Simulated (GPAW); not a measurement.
# P2Ru (Pnnm): one start, several treatments of the self-energy

How much does the gap of P2Ru (Pnnm) depend on the approximation to the self-energy?

Program: GPAW 26.7.0. Level of theory: LDA and many-body steps on it, plane waves. Results are calculated unless marked as measured.

**1. Starting point**

Symmetry: Pnnm, No. 58, orthorhombic system. Conventional cell: a = 5.117 Å, b = 5.891 Å, c = 2.871 Å, α = 90.00°, β = 90.00°, γ = 90.00°. P has 1 P at 2.23 Å and 3 Ru at 2.35 to 2.37 Å nearest. Ru has 6 P at 2.35 to 2.37 Å nearest. Farther neighbours are not listed.

Coordinates:

```xyz
6
Lattice="5.1169 0.0000 0.0000 0.0000 5.8915 0.0000 0.0000 0.0000 2.8709" Properties=species:S:1:pos:R:3 pbc="T T T"
P     0.8274    2.1958    0.0000
P     4.2895    3.6957    0.0000
P     3.3859    0.7500    1.4354
P     1.7310    5.1415    1.4354
Ru    0.0000    0.0000    0.0000
Ru    2.5585    2.9457    1.4354
```

The cell and positions come from the Crystallography Open Database and are kept as given unless a step says otherwise.

**2. Empty states on the mesh, 4×4×6 mesh, 112 bands**

This step: GPAW 26.7.0; DFT, LDA, plane waves, PAW.

The sums over transitions need many empty states on a uniform mesh; this step solves for them.

File run.py:

```python
import json
import numpy as np
from gpaw.mpi import world
from gpaw import GPAW

calc = GPAW('gs.gpw').fixed_density(kpts={'size': (4, 4, 6), 'gamma': True},
    nbands=130,
    convergence={'bands': 112},
    txt='nscf.txt')
calc.write('full.gpw', mode='all')
res = {}
kpts = calc.get_ibz_k_points()
res['kpts'] = kpts
res['eigenvalues'] = [calc.get_eigenvalues(kpt=k) for k in range(len(kpts))]
res['n_electrons'] = calc.get_number_of_electrons()

if world.rank == 0:
    with open('result.json', 'w') as f:
        json.dump(res, f, default=lambda x: x.tolist())
```

Command:

```bash
mpirun -n 4 gpaw python run.py
```

Numbers of over 12 decimals in the logs are rounded to 6 here.

What it wrote:

```text
Diagonalizing LCAO Hamiltonian
Converting LCAO to pw mode
convergence criteria:
- Maximum integral of absolute [eigenst]ate change: 4e-08 eV^2 / valence electron
maximum number of iterations: 100

SCF iterations
|iter     |     time |      energy | eigst |  dens |
|iter:   1|  |             | +3.66 |       |
|iter:   2|  |             | +2.45 |       |
|iter:   3|  |             | +1.31 |       |
[...]
|iter:  10|  |             | -6.09 |       |
|iter:  11|  |             | -6.98 |       |
|iter:  12|  |             | -7.43c|       |
SCF steps: 12
  __  _  _
 | _ |_)|_||  |
 |__||  | ||/\| - 26.7.0

Input parameters:
  mode=PW(ecut=450.000000),
  convergence={'bands': 112},
  gpts=array([27, 30, 15]),
  kpts=MonkhorstPack(size=(4, 4, 6), gamma=True),
  maxiter=100,
  nbands=130,
  occupations=Occupations(name='fermi-dirac', width=0.001, fixmagmom=False),
  parallel={},
  xc=XC(name='LDA')
# Writing to full.gpw (mode='all')
  [... matrices ...]

timing:  # [seconds]
  Total: 0.081  # ━━━━━━━━━━━━━━━━━━━━━━━━━━━━━━━━━━━━━━━━━━━━━━━━━━━━━━━━━━━
```

The job ended after 63 s (4 MPI ranks of Arm Neoverse V1, shared host; peak memory 0.93 GiB).

This step gave:

```yaml
gap: 0.5268 eV
k_of_the_valence_top: 0, 0.5, 0.5
k_of_the_conduction_bottom: 0, 0, 0.1667
least_direct_gap: 1.167 eV
k_points_computed: 40
lowest_point_of_the_top_converged_band_above_the_valence_top: 45.32 eV
```

On this mesh the gap is 0.527 eV.

**3. G0W0, Godby-Needs plasmon pole**

G0W0 replaces the xc potential by the self-energy, built once from these orbitals. Only a window of levels is corrected, while the sums run over the empty bands that the input names.

This step: G0W0 with a vertex from the rALDA kernel on LDA, plane waves, PAW.

File run.py:

```python
import json
import numpy as np
from gpaw.mpi import world
from gpaw.response.g0w0 import G0W0

gw = G0W0('full.gpw',
    filename='gw',
    kpts=[0, 1, 5, 11],
    bands=(24, 28),
    ecut=65,
    nbands=102,
    integrate_gamma='WS',
    ppa=True,
    xc='rALDA',
    fxc_mode=None,
    fxc_modes=['GWP', 'GWS', 'GWG'],
    do_GW_too=True)
gw.calculate()
res = {mode: {k: v for k, v in r.items() if k != 'sigma_eskwn'}
       for mode, r in gw.all_results.items()}

if world.rank == 0:
    with open('result.json', 'w') as f:
        json.dump(res, f, default=lambda x: x.tolist())
```

Command:

```bash
mpirun -n 4 gpaw python run.py
```

What it wrote:

```text
Using integrator: PointIntegrator
FrequencyGridDescriptor(from 0.000+0.000j to 0.000+27.211j eV, 2 points)
Nonperiodic BCs:  [False False False]
Using integrator: PointIntegrator
FrequencyGridDescriptor(from 0.000+0.000j to 0.000+27.211j eV, 2 points)
Nonperiodic BCs:  [False False False]
  ___  _ _ _
 |   || | | |
 | | || | | |
 |__ ||_____|
 |___|

BZ k-points: Symmetries present (total): 4

  [... matrices ...]
96 k-points: 4 x 4 x 6 Monkhorst-Pack grid + [1/8,1/8,1/12]
40 k-points in the irreducible part of the Brillouin zone
       k-points in crystal coordinates                weights
   0:     0.00000000    0.00000000    0.00000000          1/96
   1:     0.00000000    0.00000000    0.16666667          2/96
   2:     0.00000000    0.00000000    0.33333333          2/96
   3:     0.00000000    0.00000000    0.50000000          1/96
   4:     0.00000000    0.25000000    0.00000000          2/96
   5:     0.00000000    0.25000000    0.16666667          4/96
   6:     0.00000000    0.25000000    0.33333333          4/96
   7:     0.00000000    0.25000000    0.50000000          2/96
   8:     0.00000000    0.50000000    0.00000000          1/96
   9:     0.00000000    0.50000000    0.16666667          2/96
          ...
  39:     0.50000000    0.50000000    0.50000000          1/96

Distributing spins, k-points and bands (1 x 4 x 4) over 4 processes
Number of blocks: 1

Quasi particle states:
k-points (IBZ indices): [0, 1, 5, 11]
Band range: (24, 28)
  [... matrices ...]
Computational parameters:
Plane wave cut-off: 65 eV
Number of bands: 102
Coulomb cutoff: None
Broadening: 0.1 eV

fxc modes: GW, GWG, GWP, GWS
Kernel: rALDA
Using Godby-Needs plasmon-pole approximation:
  Fitting energy: i*E0, E0 = 1.000 Hartree
Summing all q:

Calculating screened Coulomb potential
No Coulomb truncation
FrequencyGridDescriptor(from 0.000+0.000j to 0.000+27.211j eV, 2 points)
Removing empty qpoint cache files...

Calculating chi0 body with:
    Ground state adapter containing:
    Number of spins: 1
    Number of kpoints: 96
    Number of irreducible kpoints: 40
    Number of completely occupied states: 26
    Number of partially occupied states: 26
    Occupied states memory: 4.820251 M / cpu

    Linear response parametrization:
    q_c: [0.0, 0.0, 1.3877787807814457e-17]
    Number of frequency points: 2
    Planewave cutoff: 65.0
    Number of bands: 102
    Number of planewaves: 103
    Broadening (eta): 1e-06
    comm.size: 4
    kncomm.size: 4
    blockcomm.size: 1

    Memory estimate of potentially large arrays:
        chi0_wGG: 0.323761 M / cpu
Integrating chi0 body.

Symmetries of q_c:
    Direct symmetries (Uq -> q): 4
    Indirect symmetries (TUq -> q): 0
In total 4 allowed symmetries.

  [... matrices ...]
40 groups of equivalent kpoints. 58.333333% reduction.

Integral kind: response function
Integrating chi0 head and wings.

Symmetries of q_c:
    Direct symmetries (Uq -> q): 4
    Indirect symmetries (TUq -> q): 0
In total 4 allowed symmetries.

  [... matrices ...]
40 groups of equivalent kpoints. 58.333333% reduction.

Integral kind: response function wings
Calculating rALDA kernel at 65.0 eV cutoff
q point 0 complete
q point 1 complete
q point 2 complete
q point 3 complete
q point 4 complete
q point 5 complete
[...]
q point 10 complete
q point 11 complete
q point 12 complete
[... the further q-points ...]

Results:
f:      Occupation numbers
eps:     KS-eigenvalues [eV]
vxc:     KS vxc [eV]
exx:     Exact exchange [eV]
sigma:   Self-energies [eV]
dsigma:  Self-energy derivatives
Z:       Renormalization factors
qp:      QP-energies [eV]

k-point 0 (0): (0.000, 0.000, 0.000)                GWP
band       f     eps     vxc     exx   sigma  dsigma       Z      qp
                                                                  GWP
  24   1.000   9.083 -23.883 -26.903   4.514  -0.322   0.756  10.213
  25   1.000   9.348 -24.517 -27.529   4.566  -0.322   0.756  10.523
  26   0.000  11.182 -15.095 -11.179  -3.064  -0.279   0.782  11.848
  27   0.000  12.691 -15.576 -10.604  -3.984  -0.287   0.777  13.459
                                                                  GWS
  24   1.000   9.083 -23.883 -26.903   4.347  -0.294   0.773  10.108
  25   1.000   9.348 -24.517 -27.529   4.383  -0.294   0.773  10.407
[...]
GWG
[...]
GW
[...]
k-point 1 (1): (0.000, 0.000, 0.167)                GWP
band       f     eps     vxc     exx   sigma  dsigma       Z      qp
                                                                  GWP
[...]
GWS
[...]
GWG
[...]
GW
[...]
k-point 2 (5): (0.000, 0.250, 0.167)                GWP
band       f     eps     vxc     exx   sigma  dsigma       Z      qp
                                                                  GWP
[...]
GWS
[...]
GWG
[...]
GW
[...]
k-point 3 (11): (0.000, 0.500, 0.500)                GWP
band       f     eps     vxc     exx   sigma  dsigma       Z      qp
                                                                  GWP
[...]
GWS
[...]
GWG
[...]
GW
[...]
25   1.000   9.628 -15.881 -17.041   1.642  -0.252   0.798  10.013
  26   0.000  10.930 -23.954 -19.277  -2.736  -0.292   0.774  12.433
  27   0.000  10.930 -23.954 -19.277  -2.736  -0.292   0.774  12.433
```

Run time: 10 min. Hardware: 4 MPI ranks; peak memory 2.7 GiB.

This step gave:

```
gap with the vertex in the polarisability    : 0.6501 eV
gap with the vertex in the self-energy       : 0.9044 eV
gap with the vertex in both                  : 0.8223 eV
G0W0 gap on the mesh                         : 0.7457 eV
least direct G0W0 gap on the computed points : 1.281 eV
Z at the valence top                         : 0.7650
Z at the conduction bottom                   : 0.7839
starting gap on the mesh                     : 0.5268 eV
k of the valence top                         : 0, 0, 0
k of the conduction bottom                   : 0, 0, 0.1667
```

The gap on the mesh goes from 0.53 eV to 0.75 eV, a correction of +0.22 eV.

**4. G0W0 with rALDA vertex**

run.py: that of step 3 with these lines changed.

```diff
@@ -9,4 +9,4 @@
     bands=(24, 28),
-    ecut=65,
-    nbands=102,
+    ecut=39,
+    nbands=47,
     integrate_gamma='WS',
@@ -14,5 +14,3 @@
     xc='rALDA',
-    fxc_mode=None,
-    fxc_modes=['GWP', 'GWS', 'GWG'],
-    do_GW_too=True)
+    fxc_mode='GWG')
 gw.calculate()
```

Command:

```bash
mpirun -n 4 gpaw python run.py
```

What it wrote:

```text
Using integrator: PointIntegrator
FrequencyGridDescriptor(from 0.000+0.000j to 0.000+27.211j eV, 2 points)
Nonperiodic BCs:  [False False False]
Using integrator: PointIntegrator
FrequencyGridDescriptor(from 0.000+0.000j to 0.000+27.211j eV, 2 points)
Nonperiodic BCs:  [False False False]
  ___  _ _ _
 |   || | | |
 | | || | | |
 |__ ||_____|
 |___|

BZ k-points: Symmetries present (total): 4

  [... matrices ...]
96 k-points: 4 x 4 x 6 Monkhorst-Pack grid + [1/8,1/8,1/12]
40 k-points in the irreducible part of the Brillouin zone
       k-points in crystal coordinates                weights
   0:     0.00000000    0.00000000    0.00000000          1/96
   1:     0.00000000    0.00000000    0.16666667          2/96
   2:     0.00000000    0.00000000    0.33333333          2/96
[...]
9:     0.00000000    0.50000000    0.16666667          2/96
          ...
  39:     0.50000000    0.50000000    0.50000000          1/96

Distributing spins, k-points and bands (1 x 4 x 4) over 4 processes
Number of blocks: 1

Quasi particle states:
k-points (IBZ indices): [0, 1, 5, 11]
Band range: (24, 28)
  [... matrices ...]
Computational parameters:
Plane wave cut-off: 39 eV
Number of bands: 47
Coulomb cutoff: None
Broadening: 0.1 eV

fxc modes: GWG
Kernel: rALDA
Using Godby-Needs plasmon-pole approximation:
  Fitting energy: i*E0, E0 = 1.000 Hartree
Summing all q:

Calculating screened Coulomb potential
No Coulomb truncation
FrequencyGridDescriptor(from 0.000+0.000j to 0.000+27.211j eV, 2 points)
Removing empty qpoint cache files...

Calculating chi0 body with:
    Ground state adapter containing:
    Number of spins: 1
    Number of kpoints: 96
    Number of irreducible kpoints: 40
    Number of completely occupied states: 26
[...]
Integrating chi0 body.

Symmetries of q_c:
    Direct symmetries (Uq -> q): 4
    Indirect symmetries (TUq -> q): 0
In total 4 allowed symmetries.

  [... matrices ...]
40 groups of equivalent kpoints. 58.333333% reduction.

Integral kind: response function
Integrating chi0 head and wings.

Symmetries of q_c:
    Direct symmetries (Uq -> q): 4
    Indirect symmetries (TUq -> q): 0
In total 4 allowed symmetries.

  [... matrices ...]
40 groups of equivalent kpoints. 58.333333% reduction.

Integral kind: response function wings
Calculating rALDA kernel at 39.0 eV cutoff
q point 0 complete
q point 1 complete
q point 2 complete
[...]
q point 11 complete
q point 12 complete
[... the further q-points ...]

Results:
f:      Occupation numbers
eps:     KS-eigenvalues [eV]
vxc:     KS vxc [eV]
exx:     Exact exchange [eV]
sigma:   Self-energies [eV]
dsigma:  Self-energy derivatives
Z:       Renormalization factors
qp:      QP-energies [eV]

k-point 0 (0): (0.000, 0.000, 0.000)                GWG
band       f     eps     vxc     exx   sigma  dsigma       Z      qp
                                                                  GWG
  24   1.000   9.083 -23.883 -26.903   4.771  -0.323   0.756  10.407
  25   1.000   9.348 -24.517 -27.529   4.799  -0.323   0.756  10.699
  26   0.000  11.182 -15.095 -11.179  -2.012  -0.242   0.805  12.715
[...]
k-point 1 (1): (0.000, 0.000, 0.167)                GWG
band       f     eps     vxc     exx   sigma  dsigma       Z      qp
                                                                  GWG
[...]
k-point 2 (5): (0.000, 0.250, 0.167)                GWG
band       f     eps     vxc     exx   sigma  dsigma       Z      qp
                                                                  GWG
[...]
k-point 3 (11): (0.000, 0.500, 0.500)                GWG
band       f     eps     vxc     exx   sigma  dsigma       Z      qp
                                                                  GWG
[...]
26   0.000  10.930 -23.954 -19.277  -2.308  -0.302   0.768  12.750
  27   0.000  10.930 -23.954 -19.277  -2.306  -0.303   0.768  12.751
```

Elapsed: 2.9 min, on 4 MPI ranks; peak memory 1.8 GiB.

Numbers from this step:

| Quantity | Value |
| --- | --- |
| quasiparticle gap on the mesh | 1.031 eV |
| least direct quasiparticle gap on the computed points | 1.458 eV |
| Z at the valence top | 0.8110 |
| Z at the conduction bottom | 0.7872 |
| starting gap on the mesh | 0.5268 eV |
| k of the valence top | 0, 0.5, 0.5 |
| k of the conduction bottom | 0, 0, 0.1667 |

Against G0W0 in GPAW (4×4×6 mesh, 102 bands, screening to 65 eV, Godby-Needs plasmon pole), the gap moves by +0.285 eV.

**5. The runs together**

Times are wall times on 4 MPI ranks of Arm Neoverse V1, shared host, good to a factor of about two.

| run | mesh | bands | screening cutoff (eV) | DFT gap (eV) | gap on the mesh (eV) | direct (eV) | time |
| --- | --- | --- | --- | --- | --- | --- | --- |
| G0W0, Godby-Needs plasmon pole | 4×4×6 | 102 | 65 | 0.527 | 0.746 | 1.281 | 10 min |
| G0W0 with rALDA vertex | 4×4×6 | 47 | 39 | 0.527 | 1.031 | 1.458 | 2.9 min |

**6. Outcome**

| Item | Value |
| --- | --- |
| G0W0, Godby-Needs plasmon pole | 0.746 eV |
| G0W0 with rALDA vertex | 1.031 eV |
| known limits | not at the basis limit; no spin polarisation; d states lean on the start; no spin-orbit coupling; coarse k mesh |

In words: G0W0 with rALDA vertex: +0.285 eV against G0W0, Godby-Needs plasmon pole, at other bands or cutoff, so not like for like. With the rALDA kernel as a vertex the gap is 0.65 eV (in the polarisability), 0.90 eV (in the self-energy) and 0.82 eV (in both), against 0.75 eV without. Bands and cutoff are finite, so the gap is not at the basis limit. The miss can reach some tenths of an eV and take either sign; the mesh is an error of its own. These stock PAW sets were not made for GW. The 4×4×6 mesh is coarse for this cell, which bears on the long-range parts of exchange and screening. Mesh or cutoff lie under what a gap needs, so these runs test behaviour and cost; their gaps are not to be quoted. The runs have no spin polarisation. For a closed low-spin shell that is the natural state; where a d or f shell is open it is a constraint, and the gap is then not the crystal's own. With d states at the gap, one-shot GW leans hard on its start. The many-body steps are scalar-relativistic: spin-orbit coupling is not in them.

[Paths, hosts, dates, memory and timing lines, banners, echoed tables and standing remarks are left out of the program output.]

[Logs are printed without paths, hosts, clocks, repeated set-up lines and the standing remarks that a program may print on its own settings, such as how far it seeks lower states.]

[Runs of the session that timed out or met a known fault of the program may be left out.]

[Hosts, paths, dates, database ids (printed as entryN), source tags and the programs' standing remarks are cut or masked in the printed files.]
